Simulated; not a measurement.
# Aqueous Cs+ and F-, 4.0 mol of salt per kg of water on CaO(100) at 400 K (152 atoms): repeated cells from small to large

Aim: repeat one cell of aqueous Cs+ and F-, 4.0 mol of salt per kg of water on CaO(100) at 400 K (152 atoms) to ever larger supercells at Γ and follow error, time and memory.

Calculated with an electronic-structure code; Kohn-Sham DFT, PBE+D3(BJ), PAW (set soft_1), plane waves.

## 1. Set-up

The cell holds 152 atoms: 32 Ca, 60 O, 56 H, 2 Cs and 2 F. Its edges and angles: a = 9.620 Å, b = 9.620 Å, c = 19.647 Å, α = 90.0°, β = 90.0°, γ = 90.0°. It derives from CaO (CaO(100), 4 layers, 2 x 2 surface cells, a = 4.81 A). 28 H2O, 2 Cs+, 2 F- placed at random, at 1.48 g/cm³, on a fixed slab of CaO(100), 4 layers, 2 x 2 surface cells, a = 4.81 Å, filling the gap to the slab's periodic image; overlaps pushed apart, then 10 ps at 420 K with Joung-Cheatham ions (J. Phys. Chem. B 112, 9020 (2008)); SPC/E water (Berendsen, Grigera and Straatsma, J. Phys. Chem. 91, 6269 (1987)); UFF radii (Rappe et al., J. Am. Chem. Soc. 114, 10024 (1992)) and scaled formal charges on the fixed solid; charges of ions scaled by 0.85. Snapshot after 20 ps at 400 K and fixed volume. Regions: solid, 64 atoms (32 Ca and 32 O); liquid, 88 atoms (28 O, 56 H, 2 Cs and 2 F).

What the set-up can't give: The network of contacts between molecules at the start is that of the classical potential that made the cell, and needn't be the one that DFT or experiment would give. The levels lack spin–orbit coupling, which is large for the heavy elements here.

## 2. Plane waves, typed cell on a dense mesh

The typed cell on a k-mesh is the yardstick: it samples like Γ on the cell repeated as often as the mesh has points along each axis. Its own convergence isn't tested.

input.yaml

```yaml
crystal:
  lattice:
    - [9.62, 0.0, 0.0]
    - [0.0, 9.62, 0.0]
    - [0.0, 0.0, 19.64697]
  atoms:
    - { symbol: Ca, position: [0.0, 0.0, 0.0] }
    - { symbol: O, position: [0.25, 0.0, 0.0] }
    - { symbol: Ca, position: [0.0, 0.25, 0.12241] }
    - { symbol: O, position: [0.25, 0.25, 0.12241] }
    - { symbol: Ca, position: [0.25, 0.0, 0.12241] }
    - { symbol: O, position: [0.0, 0.0, 0.12241] }
    - { symbol: Ca, position: [0.25, 0.25, 0.0] }
    - { symbol: O, position: [0.0, 0.25, 0.0] }
    - { symbol: Ca, position: [0.0, 0.0, 0.24482] }
    - { symbol: O, position: [0.25, 0.0, 0.24482] }
    - { symbol: Ca, position: [0.0, 0.25, 0.36723] }
    - { symbol: O, position: [0.25, 0.25, 0.36723] }
    - { symbol: Ca, position: [0.25, 0.0, 0.36723] }
    - { symbol: O, position: [0.0, 0.0, 0.36723] }
    - { symbol: Ca, position: [0.25, 0.25, 0.24482] }
    - { symbol: O, position: [0.0, 0.25, 0.24482] }
    - { symbol: Ca, position: [0.0, 0.5, 0.0] }
    - { symbol: O, position: [0.25, 0.5, 0.0] }
    - { symbol: Ca, position: [0.0, 0.75, 0.12241] }
    - { symbol: O, position: [0.25, 0.75, 0.12241] }
    - { symbol: Ca, position: [0.25, 0.5, 0.12241] }
    - { symbol: O, position: [0.0, 0.5, 0.12241] }
    - { symbol: Ca, position: [0.25, 0.75, 0.0] }
    - { symbol: O, position: [0.0, 0.75, 0.0] }
    - { symbol: Ca, position: [0.0, 0.5, 0.24482] }
    - { symbol: O, position: [0.25, 0.5, 0.24482] }
    - { symbol: Ca, position: [0.0, 0.75, 0.36723] }
    - { symbol: O, position: [0.25, 0.75, 0.36723] }
    - { symbol: Ca, position: [0.25, 0.5, 0.36723] }
    - { symbol: O, position: [0.0, 0.5, 0.36723] }
    - { symbol: Ca, position: [0.25, 0.75, 0.24482] }
    - { symbol: O, position: [0.0, 0.75, 0.24482] }
    [... 114 atom lines left out ...]
    - { symbol: H, position: [0.99345, 0.95476, 0.7274] }
    - { symbol: H, position: [0.99352, 0.03113, 0.80163] }
    - { symbol: Cs, position: [0.70039, 0.24156, 0.54758] }
    - { symbol: Cs, position: [0.41201, 0.75464, 0.62963] }
    - { symbol: F, position: [0.21886, 0.51855, 0.52555] }
    - { symbol: F, position: [0.99784, 0.89815, 0.59021] }
kpoints:
  mp_grid: { grid: [3, 3, 1] }
hamiltonian:
  xc: pbe
  dispersion: d3bj
  pseudopotentials: { kind: paw, paw: { folder: soft_1 } }
scf:
  occupations: { method: fixed }
output:
  forces: true
  stress: true
  populations: true
  dos:
    method: { smearing: { sigma: 0.08 } }
    de: 0.1
    projected:
      site_lists:
        Ca: [Ca]
        Cs: [Cs]
        F: [F]
        H: [H]
        O: [O]
        solid: [0, 1, 2, 3, 4, 5, 6, 7, 8, 9, 10, 11, 12, 13, 14, 15, 16, 17, 18, 19, 20, 21, 22, 23, 24, 25, 26, 27, 28, 29, 30, 31, 32, 33, 34, 35, 36, 37, 38, 39, 40, 41, 42, 43, 44, 45, 46, 47, 48, 49, 50, 51, 52, 53, 54, 55, 56, 57, 58, 59, 60, 61, 62, 63]
  eigenvalues: true
```

Started as:

```sh
$ dft run input.yaml --threads 32 --pin off --max-ram 143360MiB --backend cuda --events-out ev --progress --plain --runs-dir out
```

Numbers of over 12 decimals in the logs are rounded to 6 here.

Output:

```text
Engine: dft, aarch64-unknown-linux-gnu
Pseudopotentials: kind: paw
Pseudopotential: Ca, paw, valence charge 10, recommended cutoff 420 eV (normal), soft_1/Ca.paw
Pseudopotential: O, paw, valence charge 6, recommended cutoff 420 eV (normal), soft_1/O.paw
Pseudopotential: H, paw, valence charge 1, recommended cutoff 420 eV (normal), soft_1/H.paw
Pseudopotential: Cs, paw, valence charge 9, recommended cutoff 420 eV (normal), soft_1/Cs.paw
Pseudopotential: F, paw, valence charge 7, recommended cutoff 420 eV (normal), soft_1/F.paw
Functional definition: PBE
  parameter kappa = 0.804
  parameter beta = 0.066725
  exchange = pbe_x(kappa = kappa, mu = beta*pi^2/3)
  correlation = pbe_c(beta = beta)
device memory: the entry about to start is reckoned to put 35.3 GiB on a device that reports 182.5 GiB free
GPU FFT provider: cuFFT
GPU libraries: cuBLAS 13.8.1, cuFFT 12.4.0, cuSOLVER 12.3.2
GPU matrix products: emulated (plane waves: as basis.precision tells), large ones in fixed point in workspaces of 1.00 GiB
Crystal: 152 atoms, lattice volume = 1818.217 Å³
Basis set: ecut = 420 eV, 35429 PW (Γ), exchange–correlation on 144×144×270 points (8 copies of the dense FFT grid, shifted against one another)
Bands: 536, of which v1, the nominal top of the filled ones, is band 384 counted from 1 (383 counted from 0)
Symmetry: 1 space group operations
Space group: P1 (ITA 1), of the structure as read, at distance tolerance 1.2e-4 Å
k-points: 5 of 9 (time reversal used)
Non-local potential: Ca, projectors of the file, l = 0: 3, l = 1: 2, l = 2: 2
Non-local potential: O, projectors of the file, l = 0: 2, l = 1: 2, l = 2: 1
Non-local potential: H, projectors of the file, l = 0: 2, l = 1: 1
Non-local potential: Cs, projectors of the file, l = 0: 3, l = 1: 2, l = 2: 2, l = 3: 2
Non-local potential: F, projectors of the file, l = 0: 2, l = 1: 2, l = 2: 1
PAW form: soft (Blöchl's): semilocal exchange-correlation on the pseudo side does not see the compensation charge
PAW one-centre angular grid: Ca, 110 points (default); XC on 64 Gauss nodes
PAW one-centre angular grid: O, 110 points (default); XC on 64 Gauss nodes
PAW one-centre angular grid: H, 110 points (default); XC on 64 Gauss nodes
PAW one-centre angular grid: Cs, 194 points (default); XC on 64 Gauss nodes
PAW one-centre angular grid: F, 110 points (default); XC on 64 Gauss nodes
Initial density: superposition of atomic densities (chi_scale 0.1, normalization cell), built separately for each of the 3 bonded fragments (scf.initial_density.interfragment_charge_transfer: auto; true builds it for the cell as a whole; a typed value also counts as a typed key of the start: scf.initial_density.chi_scale says what that changes, if anything)
Initial wavefunctions: pseudopotential atomic-orbital guess
GPU buffer pool allocated for 699840 grid points (all kernels)
GPU transforms: local potential and band sums: pruned to the plane-wave sphere, on 72×72×135
Functional: x = pbe(κ = 0.804, μ = 0.219515), c = pbe(β = 0.066725)
SCF iter   1: F=—  HF=-111166.234356 eV  |F-HF|=—  |Δ(HF+E_count)|=         —  Δρ=6.61e-1  dr2=1.43e5  ethr=3.10e-3  ⟨swp⟩=34.4  Hψ=53756  notcnv=0  defer=749
preconditioner: auto → Resta (q_TF=auto, 2.363 Å⁻¹)  ε∞=1.9  [insulator: Δε(μ)=0.003 eV  Ē_g=19.833 eV  n_scr=402 (ndim 8)  ℏωp=19.1 eV  f_vac=0.076  ε∞_Penn≈1.9]
SCF iter   2: F=—  HF=-227718.539246 eV  |F-HF|=—  |Δ(HF+E_count)|=    1.17e5  Δρ=1.34e0  dr2=9.36e5  ethr=3.10e-3  ⟨swp⟩=46.0  Hψ=97666  notcnv=171  defer=760  recentre
SCF iter   3: F=—  HF=-112418.043754 eV  |F-HF|=—  |Δ(HF+E_count)|=    1.15e5  Δρ=6.93e-1  dr2=1.01e5  ethr=3.10e-3  ⟨swp⟩=34.2  Hψ=68617  notcnv=0  defer=756
SCF iter   4: F=—  HF=-109315.478254 eV  |F-HF|=—  |Δ(HF+E_count)|=    3.10e3  Δρ=5.87e-1  dr2=8.08e4  ethr=3.10e-3  ⟨swp⟩=36.2  Hψ=52114  notcnv=0  defer=746
SCF iter   5: F=—  HF=-107596.981173 eV  |F-HF|=—  |Δ(HF+E_count)|=    1.72e3  Δρ=3.93e-1  dr2=2.83e4  ethr=3.10e-3  ⟨swp⟩=27.0  Hψ=48609  notcnv=0  defer=748
SCF iter   6: F=—  HF=-106509.216606 eV  |F-HF|=—  |Δ(HF+E_count)|=    1.09e3  Δρ=2.33e-1  dr2=1.21e3  ethr=3.10e-3  ⟨swp⟩=16.6  Hψ=37857  notcnv=0  defer=744
SCF iter   7: F=—  HF=-106456.675939 eV  |F-HF|=—  |Δ(HF+E_count)|=    5.25e1  Δρ=1.88e-1  dr2=2.76e3  ethr=3.10e-3  ⟨swp⟩=26.2  Hψ=23893  notcnv=0  defer=738
SCF iter   8: F=—  HF=-106606.992954 eV  |F-HF|=—  |Δ(HF+E_count)|=    1.50e2  Δρ=2.61e-1  dr2=9.46e3  ethr=3.10e-3  ⟨swp⟩=22.0  Hψ=25228  notcnv=0  defer=749  recentre
SCF iter   9: F=—  HF=-106366.562567 eV  |F-HF|=—  |Δ(HF+E_count)|=    2.40e2  Δρ=1.68e-1  dr2=2.88e3  ethr=3.10e-3  ⟨swp⟩=14.8  Hψ=19482  notcnv=0  defer=749
SCF iter  10: F=—  HF=-106279.574375 eV  |F-HF|=—  |Δ(HF+E_count)|=    8.70e1  Δρ=1.65e-1  dr2=2.87e3  ethr=3.10e-3  ⟨swp⟩=18.0  Hψ=19546  notcnv=0  defer=737
[...]
SCF iter  19: F=—  HF=-106173.350761 eV  |F-HF|=—  |Δ(HF+E_count)|=   5.58e-1  Δρ=4.53e-3  dr2=5.03e-1  ethr=2.94e-4  ⟨swp⟩=5.0  Hψ=3543  notcnv=0  defer=750
SCF iter  20: F=—  HF=-106173.250791 eV  |F-HF|=—  |Δ(HF+E_count)|=   1.00e-1  Δρ=2.63e-3  dr2=1.38e-1  ethr=6.55e-5  ⟨swp⟩=5.6  Hψ=5544  notcnv=0  defer=750
SCF iter  21: F=—  HF=-106173.221976 eV  |F-HF|=—  |Δ(HF+E_count)|=   2.88e-2  Δρ=9.81e-4  dr2=1.74e-2  ethr=1.80e-5  ⟨swp⟩=6.2  Hψ=4083  notcnv=0  defer=750
SCF iter  22: F=—  HF=-106173.219706 eV  |F-HF|=—  |Δ(HF+E_count)|=   2.27e-3  Δρ=5.27e-4  dr2=4.46e-3  ethr=2.27e-6  ⟨swp⟩=4.4  Hψ=4402  notcnv=0  defer=750
SCF iter  23: F=—  HF=-106173.218992 eV  |F-HF|=—  |Δ(HF+E_count)|=   7.15e-4  Δρ=1.96e-4  dr2=5.40e-4  ethr=5.81e-7  ⟨swp⟩=2.4  Hψ=3291  notcnv=0  defer=750
SCF iter  24: F=—  HF=-106173.218986 eV  |F-HF|=—  |Δ(HF+E_count)|=   5.59e-6  Δρ=6.92e-5  dr2=6.77e-5  ethr=7.03e-8  ⟨swp⟩=2.4  Hψ=3405  notcnv=0  defer=750
SCF iter  25: F=—  HF=-106173.221936 eV  |F-HF|=—  |Δ(HF+E_count)|=   2.95e-3  Δρ=3.37e-5  dr2=1.36e-5  ethr=8.81e-9  ⟨swp⟩=2.8  Hψ=4947  notcnv=0  defer=750
SCF iter  26: F=—  HF=-106173.221940 eV  |F-HF|=—  |Δ(HF+E_count)|=   4.27e-6  Δρ=1.54e-5  dr2=3.44e-6  ethr=1.78e-9  ⟨swp⟩=3.0  Hψ=3810  notcnv=0  defer=750
SCF iter  27: F=—  HF=-106173.221942 eV  |F-HF|=—  |Δ(HF+E_count)|=   2.04e-6  Δρ=7.34e-6  dr2=7.69e-7  ethr=4.48e-10  ⟨swp⟩=2.8  Hψ=3143  notcnv=0  defer=750
SCF iter  28: F=-106173.221942 eV  HF=-106173.221942 eV  |F-HF|=1.03e-8  |Δ(HF+E_count)|=   1.23e-7  Δρ=2.28e-6  dr2=7.74e-8  ethr=1.30e-11  ⟨swp⟩=24.0  Hψ=28127  notcnv=0
SCF 1 converged in 28 iterations: F = -106173.221942 eV  dr2 = 7.74e-8
  greatest PAW one-centre occupation: 0.995 electrons in one spin orbital (limit 2), on the Ca atom at site 24 (counted from 0), in its partial waves of l = 0
SCF converged after 28 iterations
Free energy (F): -106173.221942 eV
Harris-Foulkes:  -106173.221942 eV  (|F-HF|=1.03e-8)
Internal energy: -106173.221942 eV  (E = F + TS)
E sigma→0 (E₀):  -106173.221942 eV
Fermi energy:    3.896022 eV
--- Per-component energies (eV) ---
  E_band       = -6557.004173
  E_kinetic    = 19748.257409
  E_local      = -112826.395563  (includes V_loc(G=0)·N_el)
  E_nonlocal   = 6289.102442
  E_hartree    = 48540.512987
  E_xc         = -9445.530379
  E_vxc        = -11736.992712  (∫ρ·V_xc dr)
  E_paw        = -48019.441742  (= ΣΔE_a)
  E_vpaw       = -5111.990363  (= ΣTr[D̂ρ^β])
  E_aug_tail   = -0.003408  (compensation charges beyond the density's cutoff)
  E_ewald      = -10440.226098
  E_disp       = -19.497591  (pairwise vdW)
  E_smearing   = -0.000000  (= −TS)
  E_closure    = 0.000000  (closes the sum)
  Σ components = -106173.221942   (vs F -106173.221942, Δ=0.00e0)
--- Forces (eV/Å), atoms counted from 1 ---
[... 152 lines of forces left out ...]
  max |Σ_I F_I| component: 5.15e-5 eV/Å
--- Stress (GPa, compression-positive) ---
       -2.458970      -0.041031       0.204688
       -0.041031      -2.519819      -0.001172
        0.204688      -0.001172      -1.929463
  P = ⅓ Tr σ = -2.3028 GPa (-23.028 kbar)
--- Band table (eV; the first three rows and the last of 5) ---
--- Löwdin populations: 152 sites ---
  site symbol       q [e]
[... 152 lines, one an atom, left out ...]
  spilling = 0.016156 (of n_electrons = 768.000000)
```

Wall time 12 s (1 × NVIDIA GB200 with 32 threads of Arm Neoverse V2, shared host); peak memory 2.9 GiB.

The column dr2 measures how far the density is from self-consistency, as an energy; F and HF (Harris–Foulkes) agree once it is small.

That memory is the host's; the program planned up to 35.3 GiB on the GPU. Forces of this run were stored rounded, and per-atom blocks of the log weren't kept.

Notices of the run: metallic iterate.

Read from the output:

```yaml
free_energy: -106173.2219 eV
free_energy_per_atom: -698.5080 eV/atom
scf_cycles: 28
pressure: -2.303 GPa
r_m_s_force_component: 0.5034 eV/Å
longest_force: 2.465 eV/Å
fermi_energy: 3.896 eV
spacing_of_highest_filled_and_lowest_empty_level: 2.688 eV
spilling_of_the_projection: 0.01616
```

The r.m.s. force component of 0.50 eV/Å sets the scale for the differences below.

## 3. Plane waves, 152 atoms

The typed cell is solved at Γ alone, the coarsest sampling of the series.

input.yaml, the sections that differ from step 2:

```yaml
kpoints:
  mp_grid: { grid: [1, 1, 1] }
output:
  forces: true
  eigenvalues: true
# crystal, hamiltonian, scf: as in step 2
```

Wall time 3.7 s (1 × NVIDIA GB200 with 32 threads); peak memory 1.4 GiB; 7.5 s of CPU time.

That memory is the host's; the program planned up to 5.2 GiB on the GPU.

It converged in 26 SCF cycles; the log is left out.

The energy lies 12.0 meV/atom above the dense-mesh reference.

## 4. Support functions, 152 atoms

The typed cell is solved at Γ alone, now in support functions.

This step: Kohn-Sham DFT, PBE+D3(BJ), PAW (set soft_1), localised support functions (medium).

Changes to input.yaml since step 3:

```diff
@@ -15,2 +15,5 @@
   occupations: { method: fixed }
+  eigensolver: { kind: { support_functions: { accuracy: medium } } }
+  mixing: { beta: 0.4 }
+  max_iter: 150
 output:
```

Output:

```text
Warning: scf.eigensolver.kind.support_functions: disabling space-group detection — the functions' gradient is summed over unrotated k-points, so no spatial operation reduces the k-mesh or symmetrises the density; time reversal is kept, so that k and −k are solved as one point where they differ and the mesh holds both, and exact exchange and, on two spinor components, a DFT+U term hold to it where the run has them: [...]
Warning: basis.ecutwfc = 580 eV, auto-derived: no grid that the accuracy of the support functions lays serves the files at the lower one that their records recommend; a deck with other species or settings can derive another value
settings of this run that can trade accuracy for cost: scf.eigensolver.kind.support_functions [...]
[...]
GPU FFT provider: cuFFT
GPU libraries: cuBLAS 13.8.1, cuFFT 12.4.0, cuSOLVER 12.3.2
[...]
Crystal: 152 atoms, lattice volume = 1818.217 Å³
Basis set: ecut = 580 eV, 57529 PW (Γ), exchange–correlation on 160×160×320 points (8 copies of the dense FFT grid, shifted against one another)
Bands: 461, of which v1, the nominal top of the filled ones, is band 384 counted from 1 (383 counted from 0)
Symmetry: 1 space group operations
k-points: 1
[...]
GPU buffer pool allocated for 1024000 grid points (all kernels)
Eigensolver: Support functions (medium, 54×54×108 points, laid for a spacing of at most 0.187498 Å, radius 3.542437 Å, 5 sites without an atom, 2 species' potentials softened for the grid, 4 wholly corrected for its errors in the mean over positions, 5 with the egg-box correction, energy correction by stochastic trace)
[...]
SCF iter   1: F=—  HF=-109795.439967 eV  |F-HF|=—  |Δ(HF+E_count)|=         —  Δρ=5.78e-1  dr2=1.26e5  ethr=1.00e-1
[...]
SCF iter  40: F=—  HF=-106171.794328 eV  |F-HF|=—  |Δ(HF+E_count)|=   2.25e-6  Δρ=1.07e-5  dr2=3.92e-6  ethr=1.29e-9  κ⁻¹=1.3e-5(r=7)
SCF iter  41: F=-106171.794327 eV  HF=-106171.794327 eV  |F-HF|=4.52e-8  |Δ(HF+E_count)|=   6.08e-7  Δρ=6.12e-6  dr2=1.43e-6  ethr=5.10e-10
SCF 1 converged in 41 iterations: F = -106171.831164 eV  dr2 = 1.43e-6
[...]
SCF converged after 41 iterations
Stability not checked: this state was not tested for a lower state beside it, because the mixer in use, unlike msr1, does not test its closes by its own steps (another_mixer; see scf.mixing.algorithm and scf.lower_state_search)
Free energy (F): -106171.831164 eV
[...]
Internal energy: -106171.831164 eV  (E = F + TS)
E sigma→0 (E₀):  -106171.831164 eV
Fermi energy:    3.928088 eV
[...]
Σ components = -106171.831164   (vs F -106171.831164, Δ=0.00e0)
--- Forces (eV/Å), atoms counted from 1 ---
[... 152 lines of forces left out ...]
  max |Σ_I F_I| component: 5.77e-3 eV/Å
--- Band table (eV) ---
[... left out ...]
```

The job ended after 6.1 s (1 × NVIDIA GB200 with 32 threads; peak memory 1.4 GiB; 29 s of CPU time).

That memory is the host's; the program planned up to 4.2 GiB on the GPU.

The program notes that the band table was not solved further than the SCF left it and it switched symmetry off.

The energy lies 9.15 meV/atom above the dense-mesh reference, and 2.9 meV/atom below plane waves of the same size, an offset between the two bases that leaves the sampling error alike.

## 5. Plane waves, 608 atoms

The cell is repeated and solved at Γ in plane waves, whose cost grows towards the cube of the size.

This step: Kohn-Sham DFT, PBE+D3(BJ), PAW (set soft_1), plane waves.

input.yaml, the sections that differ from step 4:

```yaml
crystal:
  lattice:
    - [9.62, 0.0, 0.0]
    - [0.0, 9.62, 0.0]
    - [0.0, 0.0, 19.64697]
  atoms:
    [... the 152 atom lines of step 2 ...]
  supercell: [2, 2, 1]
scf:
  occupations: { method: fixed }
# kpoints, hamiltonian, output: as in step 4
```

Wall time 34 s (1 × NVIDIA GB200 with 32 threads); peak memory 2 GiB.

That memory is the host's; the program planned up to 31.9 GiB on the GPU.

The program repeats the typed cell 2×2×1 times, 608 atoms in all; totals in the log are those of the whole repeated cell, and force differences are taken after averaging over the copies of each atom.

It converged in 28 SCF cycles; the log is left out.

The energy lies 0.0634 meV/atom above the dense-mesh reference.

## 6. Support functions, 608 atoms

The repeated cell is solved at Γ in support functions.

This step: Kohn-Sham DFT, PBE+D3(BJ), PAW (set soft_1), localised support functions (medium).

Changes to input.yaml since step 5:

```diff
@@ -16,2 +16,5 @@
   occupations: { method: fixed }
+  eigensolver: { kind: { support_functions: { accuracy: medium } } }
+  mixing: { beta: 0.4 }
+  max_iter: 150
 output:
```

It took 18 s on 1 × NVIDIA GB200 with 32 threads; peak memory 2.7 GiB; 51 s of CPU time.

That memory is the host's; the program planned up to 11.6 GiB on the GPU.

The program repeats the typed cell 2×2×1 times, 608 atoms in all; totals in the log are those of the whole repeated cell, and force differences are taken after averaging over the copies of each atom.

It converged in 39 SCF cycles; the log is left out.

The energy lies 2.76 meV/atom below the dense-mesh reference, and 2.8 meV/atom below plane waves of the same size, an offset between the two bases that leaves the sampling error alike.

## 7. Plane waves, 1368 atoms

The cell is repeated and solved at Γ in plane waves, whose cost grows towards the cube of the size.

This step: Kohn-Sham DFT, PBE+D3(BJ), PAW (set soft_1), plane waves.

input.yaml, the sections that differ from step 6:

```yaml
crystal:
  lattice:
    - [9.62, 0.0, 0.0]
    - [0.0, 9.62, 0.0]
    - [0.0, 0.0, 19.64697]
  atoms:
    [... the 152 atom lines of step 2 ...]
  supercell: [3, 3, 1]
scf:
  occupations: { method: fixed }
# kpoints, hamiltonian, output: as in step 6
```

The job ended after 4.6 min (1 × NVIDIA GB200 with 32 threads; peak memory 3.6 GiB; 5 min of CPU time).

That memory is the host's; the program planned up to 142 GiB on the GPU.

The program repeats the typed cell 3×3×1 times, 1368 atoms in all; totals in the log are those of the whole repeated cell, and force differences are taken after averaging over the copies of each atom.

It converged in 31 SCF cycles; the log is left out.

This repeat at Γ samples the very k-points of the reference's mesh, so the two must agree.

The energy lies 0 meV/atom below the dense-mesh reference.

[end of part 1 of 2]

[Logs are printed without paths, hosts, clocks, repeated set-up lines and the standing remarks that a program may print on its own settings, such as how far it seeks lower states.]

[Hosts, paths, dates, database ids (printed as entryN), source tags and the programs' standing remarks are cut or masked in the printed files.]
